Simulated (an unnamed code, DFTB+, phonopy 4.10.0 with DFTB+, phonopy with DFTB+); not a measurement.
# YZn (Fm-3m): a ladder of cost for phonons, part 3 of 4

Wanted: phonons of YZn (Fm-3m) from tight binding beside DFT.

unnamed code; DFT LDA, scalar-relativistic, plane waves, PAW (first level; the others are named where they enter).

So far, highest frequency (cm⁻¹): step 8 (from forces to phonons, DFTB+ GFN1-xTB) 192.

### Step 10. The level's own cell, DFTB+ GFN1-xTB

Level of this step: GFN1-xTB tight binding, periodic (DFTB+).

A level has its own equilibrium cell, which is sought here; levels that aren't relaxed below take the first one's cell. 

relax.py

```python
import os
import numpy as np
from ase.io import read, write
from ase.units import Rydberg
from ase.calculators.dftb import Dftb
from ase.constraints import FixSymmetry
from ase.optimize import BFGS
from ase.filters import FrechetCellFilter

def calculator(label):
    return Dftb(label=label, directory=label, kpts={'size': (12, 12, 12), 'gamma': True}, Hamiltonian_='xTB', Hamiltonian_Method='GFN1-xTB', Hamiltonian_SCCTolerance=1e-8, Hamiltonian_MaxSCCIterations=200, Hamiltonian_Filling='Fermi { Temperature [K] = 1160 }', Hamiltonian_Mixer='Broyden { MixingParameter = 0.1 }')

atoms = read('POSCAR')
atoms.set_constraint(FixSymmetry(atoms))
atoms.calc = calculator('relax')
opt = BFGS(FrechetCellFilter(atoms), trajectory='relax.traj')
if not opt.run(fmax=0.002, steps=60):
    raise RuntimeError('relaxation not converged')
print('cell', atoms.cell.cellpar().round(4), 'volume per atom', round(atoms.get_volume() / len(atoms), 4))
atoms.set_constraint()
if not os.environ.get('OMPI_COMM_WORLD_RANK', '0').strip('0'):
    write('POSCAR_relaxed', atoms, format='vasp', direct=True, parallel=False)
```

POSCAR

```
Y  Zn
 1.0000000000000000
    -2.8791901219999998    0.0000000000000000    2.8791901219999998
     0.0000000000000000    2.8791901219999998    2.8791901219999998
    -2.8791901219999998    2.8791901219999998    0.0000000000000000
 Y   Zn 
   1   1
Direct
 -0.0000000000000000  0.0000000000000000 -0.0000000000000000
  0.5000000000000000  0.5000000000000000  0.5000000000000000
```

The run is started by

```sh
> OMP_NUM_THREADS=2 python relax.py
```

The program printed:

```text
[clock times left out]
Step          Energy          fmax
BFGS:    0      -50.291105        2.021730
BFGS:    1      -50.463389        1.865086
BFGS:    2      -51.981633        1.591451
[...]
BFGS:   18      -52.338202        0.013511
BFGS:   19      -52.338134        0.000781
cell [ 4.8031  4.8031  4.8031 60.     60.     60.    ] volume per atom 39.1765
```

Step by step:

| step | energy less that of the first step (eV) | volume (Å³) |
| --- | --- | --- |
| 1 | 0.0000 | 47.74 |
| 2 | -0.1723 | 49.85 |
| 3 | -1.6905 | 67.29 |
| 4 | -1.4410 | 90.83 |
| 5 | -1.4432 | 90.41 |
| 6 | -1.4687 | 88.41 |
| 7 | -1.5457 | 86.37 |
| 8 | -1.8205 | 82.69 |
| 9 | -1.9068 | 72.52 |
| 10 | -2.0000 | 75.62 |
| 11 | -1.4496 | 89.56 |
| 12 | -1.5348 | 86.59 |
| 13 | -1.7744 | 83.22 |
| 14 | -1.9738 | 74.65 |
| 15 | -2.0340 | 77.02 |
| 16 | -1.6851 | 84.29 |
| 17 | -2.0438 | 78.73 |
| 18 | -2.0468 | 77.97 |
| 19 | -2.0471 | 78.33 |
| 20 | -2.0470 | 78.35 |

| cell as run | before | after | change |
| --- | --- | --- | --- |
| a (Å) | 4.072 | 4.803 | +18.0 % |
| b (Å) | 4.072 | 4.803 | +18.0 % |
| c (Å) | 4.072 | 4.803 | +18.0 % |
| volume (Å³/atom) | 23.87 | 39.18 | +64.1 % |

The relaxed structure:

```cif
data_structure
_symmetry_space_group_name_H-M 'P 1'
_symmetry_Int_Tables_number 1
_cell_length_a 4.8031
_cell_length_b 4.8031
_cell_length_c 4.8031
_cell_angle_alpha 60.000
_cell_angle_beta 60.000
_cell_angle_gamma 60.000
_cell_volume 78.35
loop_
_atom_site_label
_atom_site_type_symbol
_atom_site_fract_x
_atom_site_fract_y
_atom_site_fract_z
_atom_site_occupancy
Y1 Y 0.00000 0.00000 0.00000 1
Zn2 Zn 0.50000 0.50000 0.50000 1
```

Worked out from the results:

```
volume per atom : 39.18 Å³
```

Its volume is 64.1 % above that of the first level.

### Step 11. Forces on displaced supercells, DFTB+ GFN1-xTB (own cell)

forces.py

```python
import os
import numpy as np
from ase.io import read, write
from ase.units import Rydberg
from ase.calculators.dftb import Dftb
from glob import glob

def calculator(label):
    return Dftb(label=label, directory=label, kpts={'size': (4, 4, 4), 'gamma': True}, Hamiltonian_='xTB', Hamiltonian_Method='GFN1-xTB', Hamiltonian_SCCTolerance=1e-8, Hamiltonian_MaxSCCIterations=200, Hamiltonian_Filling='Fermi { Temperature [K] = 1160 }', Hamiltonian_Mixer='Broyden { MixingParameter = 0.1 }')

forces = []
for name in sorted(glob('POSCAR-*')):
    atoms = read(name, format='vasp')
    atoms.calc = calculator(name.replace('POSCAR', 'disp'))
    forces.append(atoms.get_forces())
    print(name, 'energy', round(atoms.get_potential_energy(), 6), 'eV  largest force', round(float(abs(forces[-1]).max()), 5), 'eV/A', flush=True)
np.save('forces.npy', np.array(forces))
```

POSCAR

```
Y  Zn
 1.0000000000000000
    -3.3963186000000007    0.0000000000000000    3.3963186000000003
     0.0000000000000000    3.3963186000000007    3.3963186000000003
    -3.3963186000000007    3.3963186000000012    0.0000000000000000
 Y   Zn 
   1   1
Direct
 -0.0000000000000000  0.0000000000000000 -0.0000000000000000
  0.4999999999999999  0.4999999999999998  0.5000000000000001
```

displace.py

```python
import phonopy
from phonopy.interface.calculator import read_crystal_structure, write_supercells_with_displacements
cell, info = read_crystal_structure('POSCAR', interface_mode='vasp')
ph = phonopy.Phonopy(cell, supercell_matrix=[3, 3, 3], primitive_matrix='P')
ph.generate_displacements(distance=0.02)
write_supercells_with_displacements('vasp', ph.supercell, ph.supercells_with_displacements)
ph.save('phonopy_disp.yaml')
print(len(ph.supercells_with_displacements), 'displaced supercells of', len(ph.supercell), 'atoms')
```

The run is started by

```sh
> python displace.py
> OMP_NUM_THREADS=2 python forces.py
```

The program printed:

```text
POSCAR-001 energy -1413.12607 eV  largest force 0.18871 eV/A
POSCAR-002 energy -1413.125541 eV  largest force 0.22937 eV/A
```

The largest force components lie between 0.19 and 0.23 eV/Å.

### Step 12. From forces to phonons, DFTB+ GFN1-xTB (own cell)

phonons.py

```python
import numpy as np
import phonopy

ph = phonopy.load('phonopy_disp.yaml', produce_fc=False, is_nac=False)
f = np.load('forces.npy')
ph.forces = f - f.mean(axis=1, keepdims=True)
ph.produce_force_constants()
ph.symmetrize_force_constants()
ph.run_mesh([3, 3, 3], is_gamma_center=True)
m = ph.get_mesh_dict()
for q, w, x in zip(m['qpoints'], m['weights'], m['frequencies']):
    print('q', np.round(q, 4), 'weight', w, 'THz', np.round(x, 3))
ph.run_mesh([15, 15, 15], is_gamma_center=True)
ph.run_thermal_properties(temperatures=[100, 300], cutoff_frequency=0.05)
for t, F, S, C in zip(*ph.thermal_properties.thermal_properties):
    print(f'T {t:.0f} K  F {F:.3f} kJ/mol  S {S:.3f} J/K/mol  Cv {C:.3f} J/K/mol')
```

The run is started by

```sh
> python phonons.py
```

The program printed:

```text
<dir> DeprecationWarning: get_mesh_dict() is deprecated. Use the mesh property to access the Mesh result object; its qpoints, weights, frequencies, eigenvectors, and group_velocities attributes replace the dict keys.
  m = ph.get_mesh_dict()
q [0. 0. 0.] weight 1 THz [-0.     0.     0.     0.762  0.762  0.762]
q [0.3333 0.     0.    ] weight 8 THz [3.684 3.684 4.702 4.702 7.665 9.735]
q [0.3333 0.3333 0.    ] weight 6 THz [5.174 5.174 6.668 6.668 7.544 9.659]
q [-0.3333  0.3333  0.    ] weight 12 THz [5.159 6.666 7.287 7.386 9.466 9.6  ]
T 100 K  F 7.631 kJ/mol  S 11.860 J/K/mol  Cv 23.608 J/K/mol
T 300 K  F 0.923 kJ/mol  S 51.843 J/K/mol  Cv 45.103 J/K/mol
```

Worked out from the results:

```
share of modes beyond 3i cm⁻¹ on the dense interpolated mesh       : 0
mean frequency                                                     : 222.3 cm⁻¹
Debye temperature (second moment)                                  : 432 K
logarithmic mean frequency                                         : 210.7 cm⁻¹
lowest frequency on the path                                       : 0 cm⁻¹
highest optical zone-centre mode (no LO-TO term)                   : 25.41 cm⁻¹
lowest optical zone-centre mode                                    : 25.41 cm⁻¹
lowest mode on the q mesh (acoustic ones at the zone centre apart) : 25.41 cm⁻¹
zero-point energy per atom                                         : 41.35 meV
heat capacity at 300 K                                             : 22.55 J/(mol atoms K)
vibrational entropy at 300 K                                       : 25.93 J/(mol atoms K)
```

No LO-TO term; unit eigenvectors of the mass-weighted matrix. The modes at Γ (shares of kinetic energy by element, %):

| mode | frequency (cm⁻¹) | symmetry | Y % | Zn % |
| --- | --- | --- | --- | --- |
| 1 | 0.0 | T1u | 58 | 42 |
| 2 | 0.0 | T1u | 58 | 42 |
| 3 | 0.0 | T1u | 58 | 42 |
| 4 | 25.4 | T1u | 42 | 58 |
| 5 | 25.4 | T1u | 42 | 58 |
| 6 | 25.4 | T1u | 42 | 58 |

Frequencies (cm⁻¹) at each irreducible wavevector; negative means imaginary. Frequencies by wavevector:

| q (fractions) | star | mode 1 | mode 2 | mode 3 | mode 4 | mode 5 | mode 6 |
| --- | --- | --- | --- | --- | --- | --- | --- |
| 0 0 0 | 1 | 0 | 0 | 0 | 25.41 | 25.41 | 25.41 |
| 0.3333 0 0 | 8 | 122.9 | 122.9 | 156.8 | 156.8 | 255.7 | 324.7 |
| 0.3333 0.3333 0 | 6 | 172.6 | 172.6 | 222.4 | 222.4 | 251.6 | 322.2 |
| -0.3333 0.3333 0 | 12 | 172.1 | 222.3 | 243.1 | 246.4 | 315.8 | 320.2 |

Phonopy, no LO-TO term. The phonon branches at the labelled points (cm⁻¹):

| point | branch 1 | branch 2 | branch 3 | branch 4 | branch 5 | branch 6 |
| --- | --- | --- | --- | --- | --- | --- |
| Γ | 0 | 0 | 0 | 25 | 25 | 25 |
| halfway | 143 | 143 | 182 | 182 | 210 | 266 |
| X | 197 | 197 | 257 | 257 | 285 | 368 |
| halfway | 193 | 208 | 252 | 272 | 278 | 360 |
| U | 183 | 232 | 237 | 260 | 303 | 338 |
| jump to K | 183 | 232 | 237 | 260 | 303 | 338 |
| halfway | 113 | 145 | 157 | 202 | 225 | 286 |
| Γ | 0 | 0 | 0 | 25 | 25 | 25 |
| halfway | 102 | 102 | 129 | 129 | 209 | 267 |
| L | 140 | 140 | 180 | 180 | 294 | 373 |
| halfway | 165 | 197 | 214 | 257 | 274 | 352 |
| W | 200 | 242 | 242 | 261 | 316 | 316 |
| halfway | 198 | 210 | 259 | 272 | 275 | 353 |
| X | 197 | 197 | 257 | 257 | 285 | 368 |

The phonon branches as a text plot (rows in cm⁻¹):

```
    365 |           ****                        ******         **
    350 |          *    **                     *      *      **
    334 |         *          *                         **   *
    319 |        *        *** *               *          ***
    303 |       *        *  *  *             *          ** *
    288 |           *****    *  *               ****** *    ** **
    272 |      *  **   **                   *  *      *      **
    257 |        *  **** *  ***  *            *       ***********
    241 |         **    ****   *             *       * *****
    225 |     * **       ****  **          *           **   *
    210 |      **      **   **    *         *       ***      **
    194 |    *     ******    ** **        *        ** * *********
    179 |     ** **      ***  ** *         *    **** * *
    163 |     * *           *  ** **          **    ***
    148 |   ** *             ** *        **  *    ***
    132 |    *                 * ***        *  ***
    117 |   * *                 *** *    * * **
    101 |  ***                   ***    *   *
     86 |  **                     ***     **
     70 |  *                        *** ***
     54 | **                       **** **
     39 | *                         *** *
     23 |**                          ***
      8 |*                             *
         Γ           X  U|K            Γ         L        W     X
```

The phonon density of states has structure finer than the step of the table below, so its rows give means over 10 cm⁻¹, whole bins alone (the curve runs from -10 to 392 cm⁻¹). Peaks (cm⁻¹: height): Y 162.1: 0.0233, 182.3: 0.0256, 220.3: 0.0172, 232.9: 0.0122, 263.3: 0.0283; Zn 189.9: 0.0157, 207.6: 0.0182, 235.4: 0.0210, 248.1: 0.0185, 286.0: 0.0133, 301.2: 0.0112, 341.7: 0.0233.

Phonopy on the run's constants, 15x15x15 mesh, Gaussian sigma 2.9 cm-1. Table of phonon density of states by wavenumber; means over each step; values in 1/cm⁻¹/cell:

| wavenumber (cm⁻¹) | Y | Zn |
| --- | --- | --- |
| 0 | 4.6e-5 | 3.3e-5 |
| 10 | 1.9e-6 | 1.6e-6 |
| 20 | 1.9e-5 | 2.4e-5 |
| 30 | 3.2e-4 | 7.4e-5 |
| 40 | 4.8e-4 | 3.2e-4 |
| 50 | 4.0e-4 | 3.0e-4 |
| 60 | 0.00177 | 5.8e-4 |
| 70 | 0.00164 | 4.0e-4 |
| 80 | 0.00191 | 0.00206 |
| 90 | 0.00379 | 0.00117 |
| 100 | 0.00368 | 0.00126 |
| 110 | 0.00636 | 0.00281 |
| 120 | 0.00771 | 0.00308 |
| 130 | 0.00990 | 0.00301 |
| 140 | 0.0169 | 0.00536 |
| 150 | 0.0190 | 0.00530 |
| 160 | 0.0210 | 0.00739 |
| 170 | 0.0204 | 0.00802 |
| 180 | 0.0233 | 0.0132 |
| 190 | 0.0235 | 0.0151 |
| 200 | 0.0167 | 0.0137 |
| 210 | 0.0126 | 0.0167 |
| 220 | 0.0138 | 0.0152 |
| 230 | 0.00976 | 0.0161 |
| 240 | 0.00856 | 0.0181 |
| 250 | 0.0139 | 0.0164 |
| 260 | 0.0257 | 0.0128 |
| 270 | 0.0216 | 0.0112 |
| 280 | 0.0112 | 0.00870 |
| 290 | 0.00368 | 0.0100 |
| 300 | 3.0e-4 | 0.00885 |
| 310 | 4.8e-5 | 0.00708 |
| 320 | 3.8e-5 | 0.00814 |
| 330 | 4.1e-5 | 0.0170 |
| 340 | 3.5e-5 | 0.0219 |
| 350 | 2.1e-5 | 0.0166 |
| 360 | 8.2e-6 | 0.00900 |
| 370 | 0 | 0.00295 |
| 380 | 0 | 9.7e-5 |

Harmonic thermodynamic functions per atom, summed over the density of states scaled to three modes an atom; melting is ignored. Thermodynamic functions:

| T (K) | F_vib (meV/atom) | S (J/mol-atom/K) | C_V (J/mol-atom/K) |
| --- | --- | --- | --- |
| 0 | 41.35 | 0 | 0 |
| 50 | 41.23 | 1.014 | 3.158 |
| 100 | 39.55 | 5.939 | 11.81 |
| 200 | 27.34 | 17.25 | 20.05 |
| 300 | 4.75 | 25.93 | 22.55 |
| 400 | -25.7 | 32.58 | 23.55 |
| 500 | -62.32 | 37.89 | 24.04 |
| 600 | -103.9 | 42.3 | 24.31 |
| 700 | -149.8 | 46.06 | 24.48 |
| 800 | -199.2 | 49.34 | 24.58 |
| 900 | -251.9 | 52.24 | 24.66 |
| 1000 | -307.4 | 54.84 | 24.71 |

The top of the spectrum, reached at another wavevector, goes from 178 cm⁻¹ in the first level to 373 cm⁻¹, in a cell 64.1 % larger. The imaginary modes of the first level are gone.

### Step 13. The two compared: unnamed-code LDA and DFTB+ GFN1-xTB (own cell)

Modes are paired by rank here, not by symmetry.

Worked out from the results:

```yaml
root_mean_square_difference: 146.1 cm⁻¹
largest_difference: 250.1 cm⁻¹
root_mean_square_difference_on_the_path: 167.5 cm⁻¹
largest_difference_on_the_path: 328.2 cm⁻¹
```

The 12 of 21 modes that differ most. Frequencies side by side:

| q (reciprocal lattice) | mode | unnamed-code LDA (cm⁻¹) | DFTB+ GFN1-xTB (own cell) (cm⁻¹) |
| --- | --- | --- | --- |
| 0 0 0 | 4 | 158.2 | 25.41 |
| 0 0 0 | 5 | 158.2 | 25.41 |
| 0 0 0.3333 | 6 | 146.6 | 324.7 |
| 0 0.3333 0.3333 | 1 | -56.68 | 172.6 |
| 0 0.3333 0.3333 | 2 | -56.68 | 172.6 |
| 0 0.3333 0.3333 | 3 | 66.53 | 222.4 |
| 0 0.3333 0.3333 | 6 | 166.5 | 322.2 |
| 0 0.3333 -0.3333 | 1 | -78.01 | 172.1 |
| 0 0.3333 -0.3333 | 2 | 54.46 | 222.3 |
| 0 0.3333 -0.3333 | 3 | 67.36 | 243.1 |
| 0 0.3333 -0.3333 | 5 | 155.1 | 315.8 |
| 0 0.3333 -0.3333 | 6 | 173.6 | 320.2 |

Lines: unnamed-code LDA. Phonon branches along the path, in cm⁻¹:

| point | branch 1 | branch 2 | branch 3 | branch 4 | branch 5 | branch 6 |
| --- | --- | --- | --- | --- | --- | --- |
| Γ | 0 | 0 | 0 | 158 | 158 | 158 |
| halfway | -41 | -41 | 110 | 138 | 163 | 163 |
| X | -72 | -71 | -71 | 170 | 170 | 178 |
| halfway | -75 | -62 | -60 | 167 | 168 | 177 |
| U | -78 | -18 | 25 | 157 | 162 | 176 |
| K | -78 | -18 | 25 | 157 | 162 | 176 |
| halfway | -49 | 102 | 102 | 133 | 139 | 164 |
| Γ | 0 | 0 | 0 | 158 | 158 | 158 |
| halfway | 69 | 69 | 74 | 148 | 148 | 153 |
| L | 108 | 108 | 116 | 125 | 125 | 131 |
| halfway | 6 | 9 | 106 | 129 | 161 | 162 |
| W | -80 | -80 | 101 | 132 | 174 | 174 |
| halfway | -77 | -75 | 25 | 158 | 171 | 177 |
| X | -72 | -71 | -71 | 170 | 170 | 178 |

The same for DFTB+ GFN1-xTB (own cell):

| point | branch 1 | branch 2 | branch 3 | branch 4 | branch 5 | branch 6 |
| --- | --- | --- | --- | --- | --- | --- |
| Γ | 0 | 0 | 0 | 25 | 25 | 25 |
| X | 197 | 197 | 257 | 257 | 285 | 368 |
| U | 183 | 232 | 237 | 260 | 303 | 338 |
| K | 183 | 232 | 237 | 260 | 303 | 338 |
| Γ | 0 | 0 | 0 | 25 | 25 | 25 |
| L | 140 | 140 | 180 | 180 | 294 | 373 |
| W | 200 | 242 | 242 | 261 | 316 | 316 |
| X | 197 | 197 | 257 | 257 | 285 | 368 |

The first set of phonon branches as a text plot (rows in cm⁻¹):

```
    364 |
    345 |
    326 |
    307 |
    288 |
    269 |
    250 |
    232 |
    213 |
    194 |
    175 |        ***************                       **********
    156 |*********      *****   ***************      **      **
    137 |    ***            ******           ****************
    118 |     **              **                 ****
     99 |    *  *            *****            ****** *******
     80 |   *               **   **         ***     *       *
     61 |  *     *        ***      *      ***
     43 |                 **        *    **          *       *
     24 | *       *                  ** *
      5 |*                             *              *
    -14 | ***            *         ****
    -33 |    ***         *       **                           *
    -52 |       ** *   **      **                      *       *
    -71 |         *************                         *********
         Γ           X   K             Γ         L        W     X
```

Differences on the mesh leave out the acoustic modes at Γ and count each listed wavevector once.

The largest difference on the solved modes is 250.1 cm⁻¹, 141 % of the first level's highest frequency, between 78i and 172 cm⁻¹ as paired by rank.

### Step 14. The level's own cell, DFTB+ GFN2-xTB

A level has its own equilibrium cell, which is sought here; levels that aren't relaxed below take the first one's cell. Extended tight binding keeps a minimal basis and fitted matrix elements, to save cost against DFT; its parameters were fitted to molecules.

This step: GFN2-xTB tight binding, periodic (DFTB+ 25.1).

Edit relax.py of step 10 so:

```diff
@@ -10,3 +10,3 @@
 def calculator(label):
-    return Dftb(label=label, directory=label, kpts={'size': (12, 12, 12), 'gamma': True}, Hamiltonian_='xTB', Hamiltonian_Method='GFN1-xTB', Hamiltonian_SCCTolerance=1e-8, Hamiltonian_MaxSCCIterations=200, Hamiltonian_Filling='Fermi { Temperature [K] = 1160 }', Hamiltonian_Mixer='Broyden { MixingParameter = 0.1 }')
+    return Dftb(label=label, directory=label, kpts={'size': (12, 12, 12), 'gamma': True}, Hamiltonian_='xTB', Hamiltonian_Method='GFN2-xTB', Hamiltonian_SCCTolerance=1e-8, Hamiltonian_MaxSCCIterations=200, Hamiltonian_Filling='Fermi { Temperature [K] = 1160 }', Hamiltonian_Mixer='Broyden { MixingParameter = 0.1 }')
```

POSCAR

```
Y  Zn
 1.0000000000000000
    -2.8791901219999998    0.0000000000000000    2.8791901219999998
     0.0000000000000000    2.8791901219999998    2.8791901219999998
    -2.8791901219999998    2.8791901219999998    0.0000000000000000
 Y   Zn 
   1   1
Direct
 -0.0000000000000000  0.0000000000000000 -0.0000000000000000
  0.5000000000000000  0.5000000000000000  0.5000000000000000
```

The run is started by

```sh
> OMP_NUM_THREADS=2 python relax.py
```

The program printed:

```text
[clock times left out]
Step          Energy          fmax
BFGS:    0      -49.487706        2.309146
BFGS:    1      -49.669737        2.037062
BFGS:    2      -50.255186        0.485890
BFGS:    3      -50.266917        0.032613
BFGS:    4      -50.264646        0.001637
cell [ 4.7311  4.7311  4.7311 60.     60.     60.    ] volume per atom 37.4401
```

Relaxation path:

| step | energy less that of the first step (eV) | largest force (eV/Å) | volume (Å³) |
| --- | --- | --- | --- |
| 1 | 0.0000 | 0.0027 | 47.74 |
| 2 | -0.1820 | 0.0015 | 50.16 |
| 3 | -0.7675 | 0.0004 | 67.70 |
| 4 | -0.7792 | 0.0002 | 74.38 |
| 5 | -0.7769 | 0.0002 | 74.88 |

| cell as run | before | after | change |
| --- | --- | --- | --- |
| a (Å) | 4.072 | 4.731 | +16.2 % |
| b (Å) | 4.072 | 4.731 | +16.2 % |
| c (Å) | 4.072 | 4.731 | +16.2 % |
| volume (Å³/atom) | 23.87 | 37.44 | +56.9 % |

The relaxed structure:

```xyz
2
Lattice="-3.3454 0.0000 3.3454 0.0000 3.3454 3.3454 -3.3454 3.3454 0.0000" Properties=species:S:1:pos:R:3 pbc="T T T"
Y     0.0000    0.0000    0.0000
Zn   -3.3454    3.3454    3.3454
```

Numbers from this step:

| Quantity | Value |
| --- | --- |
| volume per atom | 37.44 Å³ |

Its volume is 56.9 % above that of the first level.

### Step 15. Displaced cells, DFTB+ GFN2-xTB (own cell)

Edit forces.py of step 11 so:

```diff
@@ -8,3 +8,3 @@
 def calculator(label):
-    return Dftb(label=label, directory=label, kpts={'size': (4, 4, 4), 'gamma': True}, Hamiltonian_='xTB', Hamiltonian_Method='GFN1-xTB', Hamiltonian_SCCTolerance=1e-8, Hamiltonian_MaxSCCIterations=200, Hamiltonian_Filling='Fermi { Temperature [K] = 1160 }', Hamiltonian_Mixer='Broyden { MixingParameter = 0.1 }')
+    return Dftb(label=label, directory=label, kpts={'size': (4, 4, 4), 'gamma': True}, Hamiltonian_='xTB', Hamiltonian_Method='GFN2-xTB', Hamiltonian_SCCTolerance=1e-8, Hamiltonian_MaxSCCIterations=200, Hamiltonian_Filling='Fermi { Temperature [K] = 1160 }', Hamiltonian_Mixer='Broyden { MixingParameter = 0.1 }')
```

POSCAR

```
Y  Zn
 1.0000000000000000
    -3.3453814999999985    0.0000000000000000    3.3453814999999993
     0.0000000000000000    3.3453814999999971    3.3453814999999993
    -3.3453814999999989    3.3453814999999976    0.0000000000000000
 Y   Zn 
   1   1
Direct
  0.0000000000000000  0.0000000000000000  0.0000000000000000
  0.4999999999999998  0.5000000000000001  0.5000000000000001
```

displace.py is that of step 11.

The run is started by

```sh
> python displace.py
> OMP_NUM_THREADS=2 python forces.py
```

The program printed:

```text
POSCAR-001 energy -1357.145155 eV  largest force 0.01945 eV/A
POSCAR-002 energy -1357.145063 eV  largest force 0.02571 eV/A
```

The largest force components lie between 0.019 and 0.026 eV/Å.

(Continued in part 4 of 4.)

[Host names and launcher messages were left out of these logs when they were recorded.]

[Logs are printed without paths, hosts, clocks, repeated set-up lines and the standing remarks that a program may print on its own settings, such as how far it seeks lower states.]

[Hosts, paths, dates, database ids (printed as entryN), source tags and the programs' standing remarks are cut or masked in the printed files.]
